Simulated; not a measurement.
# C_P in BP (F-43m), charge +1, part 2 of 2

How does the lattice of BP (F-43m) respond to C_P at charge +1, and which states lie at the filling edge? The model is a cell of 54 host atoms with 1 P taken out and 1 C put in.

Plane-wave PAW DFT, r2SCAN; relaxation and single points of a defect supercell at fixed charge in a uniform background.

So far: Set-up; Geometry, r2SCAN.

## 3. Single point

Level of this step: plane-wave PAW DFT, r2SCAN; single point of a charged defect supercell on the structure relaxed with r2SCAN; PAW set soft_1.

This run also reports how far each state near the gap is spread, and the spin density at the nuclei.

File qp1_M2.point/input.yaml:

```yaml
crystal:
  checkpoint: "../qp1_M2.relax.run"
  host: checkpoint
total_charge: 1
basis:
  ecutwfc: 500
  xc_grid: 2
hamiltonian:
  xc: r2scan
  pseudopotentials: { kind: paw, paw: { folder: soft_1 } }
kpoints:
  mp_grid: { grid: [2, 2, 2], shift: [0.5, 0.5, 0.5] }
magnetization:
  spin_polarized: true
  initial_magnetization: 2
  spin_locking: { lock_magnetization: hard }
scf:
  occupations: { method: fixed }
  max_iter: 100
output:
  forces: true
  eigenvalues: true
  charged_corrections:
    epsilon: 9.31
    static_epsilon: 9.42
    defect_position: [0.25, 0.583333, 0.583333]
  eigenstates: { localisation: true }
  populations: true
  efg: {}
checkpoint:
  read: "../qp1_M2.relax.run"
  write: "../qp1_M2.point.run"
  compress: false
  write_wavefunctions: false
  write_every: 100000
```

Run with:

```sh
$ dft run input.yaml --threads 4 --pin off --max-ram 7536MiB --backend cpu --events-out ev --progress --plain --runs-dir out
```

Numbers of over 12 decimals in the logs are rounded to 6 here.

Log:

```text
[...]
crystal.checkpoint: the structure is that of <dir>, a `relax` run, at its step 5: its result, under r2scan at a charge of 1 e; 54 atoms read, 0 with a starting moment; crystal.structure_sha256 for this input is
[...]
Crystal: 54 atoms, lattice volume = 630.129 Å³
Basis set: ecut = 500 eV, 16049 PW (Γ), exchange–correlation on 144×144×144 points (8 copies of the dense FFT grid, shifted against one another)
Bands: 162, of which v1, the nominal top of the filled ones, is band 107 counted from 1 (106 counted from 0)
Symmetry: 1 space group operations
[...]
k-points: 4 of 8 (time reversal used)
[...]
Stability of the state it starts from, as read at its close in the collinear treatment: not read, because the mixer in use, unlike msr1, does not test its closes by its own steps (another_mixer); its run was given moments
Starting moments: Σ|m| = 2 μB on 54 of 54 sites; this step starts from the density that it was given
[...]
SCF iter   1: F=—  HF=-24248.629202 eV  |F-HF|=—  |Δ(HF+E_count)|=         —  Δρ=5.88e-7 (↑5.88e-7 ↓5.86e-7)  dr2=8.55e-9  dr2_τ=4.44e-11  dr2_m=1.24e-11  M=2.000 μB ∫|m|=2.056 μB  β_m=1.20  ethr=1.27e-11  ⟨swp⟩=3.0  Hψ=3058  notcnv=0
[...]
SCF iter   2: F=-24248.629202 eV  HF=-24248.629202 eV  |F-HF|=1.34e-9  |Δ(HF+E_count)|=   1.23e-9  Δρ=4.48e-7 (↑4.46e-7 ↓4.48e-7)  dr2=4.90e-9  dr2_τ=2.63e-11  dr2_m=2.41e-12  M=2.000 μB ∫|m|=2.056 μB  ethr=3.99e-12  ⟨swp⟩=2.0  Hψ=2149  notcnv=0
SCF 1 converged in 2 iterations: F = -24248.629202 eV  dr2 = 4.90e-9
[...]
this state was not tested for a lower state beside it, because the mixer in use, unlike msr1, does not test its closes by its own steps (another_mixer; see scf.mixing.algorithm and scf.lower_state_search)
SCF converged after 2 iterations
Magnetization: 2.0000 μB (108.0000 up, 106.0000 down)
Absolute magnetization: 2.0556 μB (∫|ρ↑−ρ↓|, with the PAW one-centre terms)
[...]
Per-site moments (μB) at R_I (Å): [(0.020371, 0.810545), (0.021275, 0.809809), (0.026661, 0.808771), [... 51 left out ...]
Free energy (F): -24248.629202 eV
[...]
Internal energy: -24248.629202 eV  (E = F + TS)
E sigma→0 (E₀):  -24248.629202 eV
Fermi energy:    8.629174 (↑ 8.836318, ↓ 8.163382) eV
[...]
--- Forces (eV/Å), atoms counted from 1 ---
  atom   1  B      0.00001752    -0.00116789    -0.00218824
  atom   2  P     -0.00096651    -0.00008967    -0.00069608
  [... 5 atoms left out ...]
  atom   8  P      0.00025247     0.00004620     0.00001773
  [... 1 atom left out ...]
  atom  10  C     -0.00160674    -0.00544063    -0.00030434
  [... 3 atoms left out ...]
  atom  14  P     -0.00280114     0.00095013     0.00005938
  [... 2 atoms left out ...]
  atom  17  B     -0.00116045     0.00296758     0.00182649
  [... 11 atoms left out ...]
  atom  29  B     -0.00156158     0.00186031    -0.00227769
  [... 3 atoms left out ...]
  atom  33  B      0.00107950     0.00182812    -0.00007534
  [... 1 atom left out ...]
  atom  35  B      0.00483259     0.00373754     0.00382774
  [... 10 atoms left out ...]
  atom  46  P      0.00063980    -0.00034436     0.00064803
  [... 1 atom left out ...]
  atom  48  P      0.00073939    -0.00007566     0.00180226
  [... 3 atoms left out ...]
  atom  52  P     -0.00041568     0.00231365    -0.00168603
  [... 2 atoms left out ...]
  max |Σ_I F_I| component: 3.96e-3 eV/Å
--- PAW observables at the nuclei: V_zz in 10²¹ V/m², potentials from the cell's mean, atoms counted from 1 ---
  [... 14 lines on atoms farther from the defect left out ...]
  atom   8  P  V_zz =    +0.621141   η = 0.4156   by run symmetry: allowed
            electrostatic potential = -1494.824250 V   contact ρ = 16084.775334 e/Å³   contact ρ_s (e/Å³): all electrons +0.068757, valence +0.061662
  [... 2 lines on atoms farther from the defect left out ...]
  atom  10  C  V_zz =    +0.130581   η = 0.0380   by run symmetry: allowed
[...]
atom  14  P  V_zz =    +0.723791   η = 0.8434   by run symmetry: allowed
[...]
atom  17  B  V_zz =    -0.675665   η = 0.0745   by run symmetry: allowed
[...]
atom  29  B  V_zz =    -0.678896   η = 0.0749   by run symmetry: allowed
[...]
atom  33  B  V_zz =    -0.676168   η = 0.0741   by run symmetry: allowed
[...]
atom  35  B  V_zz =    -0.609407   η = 0.0007   by run symmetry: allowed
[...]
atom  46  P  V_zz =    +0.621916   η = 0.4110   by run symmetry: allowed
[...]
atom  48  P  V_zz =    +0.723401   η = 0.8459   by run symmetry: allowed
[...]
atom  52  P  V_zz =    +0.722810   η = 0.8455   by run symmetry: allowed
[...]
--- Charged-cell corrections in eV (Makov–Payne, q = +1.000 e, ε = 9.310 of the electrons, 9.420 with the ions) ---
[...]
E_corr1          = +0.260537  (monopole, q²α_M/2εL)
  F Makov-Payne    = n/a  (the rows are of the electrons' constant alone; dft place-levels tells what screens the charge)
[...]
--- Band table (eV; the first three rows and the last of 8) ---
[...]
[... further k-points left out ...]
--- Löwdin populations: 54 sites ---
  site symbol       q [e]    m [muB]
     0      B      3.6114     0.0324
     1      P      4.2733     0.0358
  [... 5 atoms left out ...]
     7      P      4.3154     0.0339
  [... 1 atom left out ...]
     9      C      4.2694     0.0721
  [... 3 atoms left out ...]
    13      P      4.3158     0.0325
  [... 2 atoms left out ...]
    16      B      3.3520     0.0485
  [... 11 atoms left out ...]
    28      B      3.3517     0.0485
  [... 3 atoms left out ...]
    32      B      3.3519     0.0485
  [... 1 atom left out ...]
    34      B      3.3533     0.0516
  [... 10 atoms left out ...]
    45      P      4.3154     0.0339
  [... 1 atom left out ...]
    47      P      4.3158     0.0326
  [... 3 atoms left out ...]
    51      P      4.3157     0.0325
  [... 2 atoms left out ...]
  spilling = 0.007931 (of n_electrons = 214.000000)
```

Run time: 54 s. Hardware: 4 threads of Arm Neoverse V1, shared host; peak memory 3 GiB; 3.5 min of CPU time.

States next to the filling edge at the first k-point, on the run's own zero (eigenstates.tsv). The participation number counts the atoms that a state is spread over, of 54; bands count from 0.

| spin | band | energy (eV) | occupation | participation | largest share on | share |
| --- | --- | --- | --- | --- | --- | --- |
| down | 100 | 7.619 | 1.00 | 44.3 | P52 | 0.03 |
| down | 101 | 7.620 | 1.00 | 45.8 | P30 | 0.04 |
| down | 102 | 7.620 | 1.00 | 46.5 | P18 | 0.04 |
| down | 103 | 7.984 | 1.00 | 51.3 | B35 | 0.03 |
| down | 104 | 7.985 | 1.00 | 51.3 | B35 | 0.03 |
| down | 105 | 8.163 | 1.00 | 51.1 | C10 | 0.03 |
| down | 106 | 8.935 | 0.00 | 52.3 | C10 | 0.03 |
| down | 107 | 8.936 | 0.00 | 52.3 | C10 | 0.03 |
| down | 108 | 10.948 | 0.00 | 52.9 | P50 | 0.02 |
| down | 109 | 10.948 | 0.00 | 52.9 | P20 | 0.02 |
| down | 110 | 10.966 | 0.00 | 52.8 | P24 | 0.02 |
| up | 102 | 7.531 | 1.00 | 44.8 | P6 | 0.03 |
| up | 103 | 7.894 | 1.00 | 51.5 | B35 | 0.03 |
| up | 104 | 7.894 | 1.00 | 51.5 | B35 | 0.03 |
| up | 105 | 8.071 | 1.00 | 51.8 | C10 | 0.03 |
| up | 106 | 8.836 | 1.00 | 52.6 | C10 | 0.03 |
| up | 107 | 8.836 | 1.00 | 52.6 | C10 | 0.03 |
| up | 108 | 10.906 | 0.00 | 53.0 | P50 | 0.02 |
| up | 109 | 10.907 | 0.00 | 53.0 | P20 | 0.02 |
| up | 110 | 10.925 | 0.00 | 52.9 | P24 | 0.02 |
| up | 111 | 11.223 | 0.00 | 50.9 | B37 | 0.03 |
| up | 112 | 11.263 | 0.00 | 49.7 | B47 | 0.03 |

Under r2SCAN at the first k-point of a 2×2×2 shifted mesh, the highest filled state is spin up, spread over 53 of 54 atoms, and the lowest empty one, 0.10 eV above it, is spin down, spread over 52 of 54 atoms.

Valence electrons by atom (Löwdin), nearest atoms first, with the excess over far atoms of the same element, which can also hold differences between inequivalent host sites (the log counts sites from 0):

| atom | distance from the centre (Å) | electrons | excess |
| --- | --- | --- | --- |
| C10 | 0.01 | 4.269 | - |
| B17 | 1.72 | 3.352 | -0.253 |
| B33 | 1.72 | 3.352 | -0.253 |
| B29 | 1.73 | 3.352 | -0.253 |
| B35 | 1.73 | 3.353 | -0.252 |
| P46 | 3.16 | 4.315 | 0.038 |
| P52 | 3.16 | 4.316 | 0.038 |
| P8 | 3.16 | 4.315 | 0.038 |

The largest moments in the atoms' spheres: C10 0.05, B11 0.03, B27 0.03, B15 0.03, B51 0.03, B47 0.03 μB.

Contact couplings A = (2/3) μ0 ge μB gN μN ρs / (2S h), for each element's most abundant magnetic isotope:

| atom | isotope | distance from the centre (Å) | contact spin density (e/Å³) | A (MHz) |
| --- | --- | --- | --- | --- |
| P2 | 31P | 5.55 | 0.0790 | 10.6 |
| P40 | 31P | 5.55 | 0.0790 | 10.6 |
| P44 | 31P | 5.55 | 0.0789 | 10.6 |
| P38 | 31P | 5.55 | 0.0714 | 9.6 |
| P4 | 31P | 3.17 | 0.0689 | 9.2 |
| P8 | 31P | 3.16 | 0.0688 | 9.2 |
| P46 | 31P | 3.16 | 0.0687 | 9.2 |
| P22 | 31P | 3.17 | 0.0581 | 7.8 |
| P6 | 31P | 3.17 | 0.0581 | 7.8 |
| P26 | 31P | 3.17 | 0.0581 | 7.8 |

From the caveats of place-levels on the r2SCAN run of this state at a 2×2×2 shifted mesh, each cut to its opening words:

- charge +1 (2 μB): it parts from the run at its places by a charge that spreads by about 2.8 Å along one vector (1.4 Å or more is wide), by its potential at epsilon 9.31, taken [...]
- charge +1 (2 μB): its alignment with the host at atomic sites is doubtful: the mean over the far sites moves by -0.0585 eV from their farther parts to their nearer, more than [...]
- charge +1 (2 μB): its moments are held at its close (magnetization.spin_locking), by a field of 0.040 eV a Bohr magneton, and its energy and levels are of the state that this [...]
- charge +1 (2 μB): flagged: stability check not made

## 4. Outcome

- charge: +1
- total moment: 2.00 μB, locked in the input
- energy over the lowest state of this charge, uncorrected: 0.17 eV
- energy gained in the first finished relaxation of this state as set up: 2.65 eV, from the randomly displaced start
- largest displacement from the ideal sites: 0.24 Å
- neighbours of C10: B 1.72, B 1.73, B 1.73, B 1.73, P 3.17, P 3.17, P 3.17, P 3.17, P 3.17, P 3.17, P 3.17, P 3.17, P 3.17, P 3.17 Å
- move of C10 off its site: 0.00 Å
- highest filled state at the first k-point: spin up, spread over 53 of 54 atoms
- lowest empty state at the first k-point: 0.10 eV above it, spin down, spread over 52 of 54 atoms

At charge +1 the cell relaxes by 2.65 eV from its start (a figure that depends in part on that start) in its first finished relaxation; after the last one (r2SCAN) atoms stand up to 0.24 Å from the ideal sites; at the first k-point the highest filled state is spread over 53 of 54 atoms and the lowest empty one lies 0.10 eV above it. place-levels (r2SCAN) holds charge +1 at 0 μB (lowest) and 2 μB (0.17 eV over the lowest), and puts (+1/0) at -0.03 eV (with band filling) (no change of the lowest state) above the valence top, with a gap of 1.41 eV. Another run of this charge, with another spin or start, lies 0.17 eV lower under r2SCAN at a 2×2×2 shifted mesh, a margin that sampling or further relaxation can turn. The energy fell by 2.654 eV from the randomly displaced start; against the sites as typed, B29 ends farthest off, by 0.24 Å, once the mean shift is taken out. Under r2SCAN the spin or a carrier reads as spread out; as far as it is, those hyperfine couplings shrink as the cell grows and aren't those of a centre alone. Limits: r2SCAN makes the gap too small and tends to spread out bound carriers.

[Logs are printed without paths, hosts, clocks, repeated set-up lines and the standing remarks that a program may print on its own settings, such as how far it seeks lower states.]

[Hosts, paths, dates, database ids (printed as entryN), source tags and the programs' standing remarks are cut or masked in the printed files.]

[A defect's name tells the site on which it was built; relaxed atoms can leave that site.]

[For some hosts the program warned that the k-mesh of the response run may be too coarse for force constants and the static dielectric constant; such warnings are not shown here.]
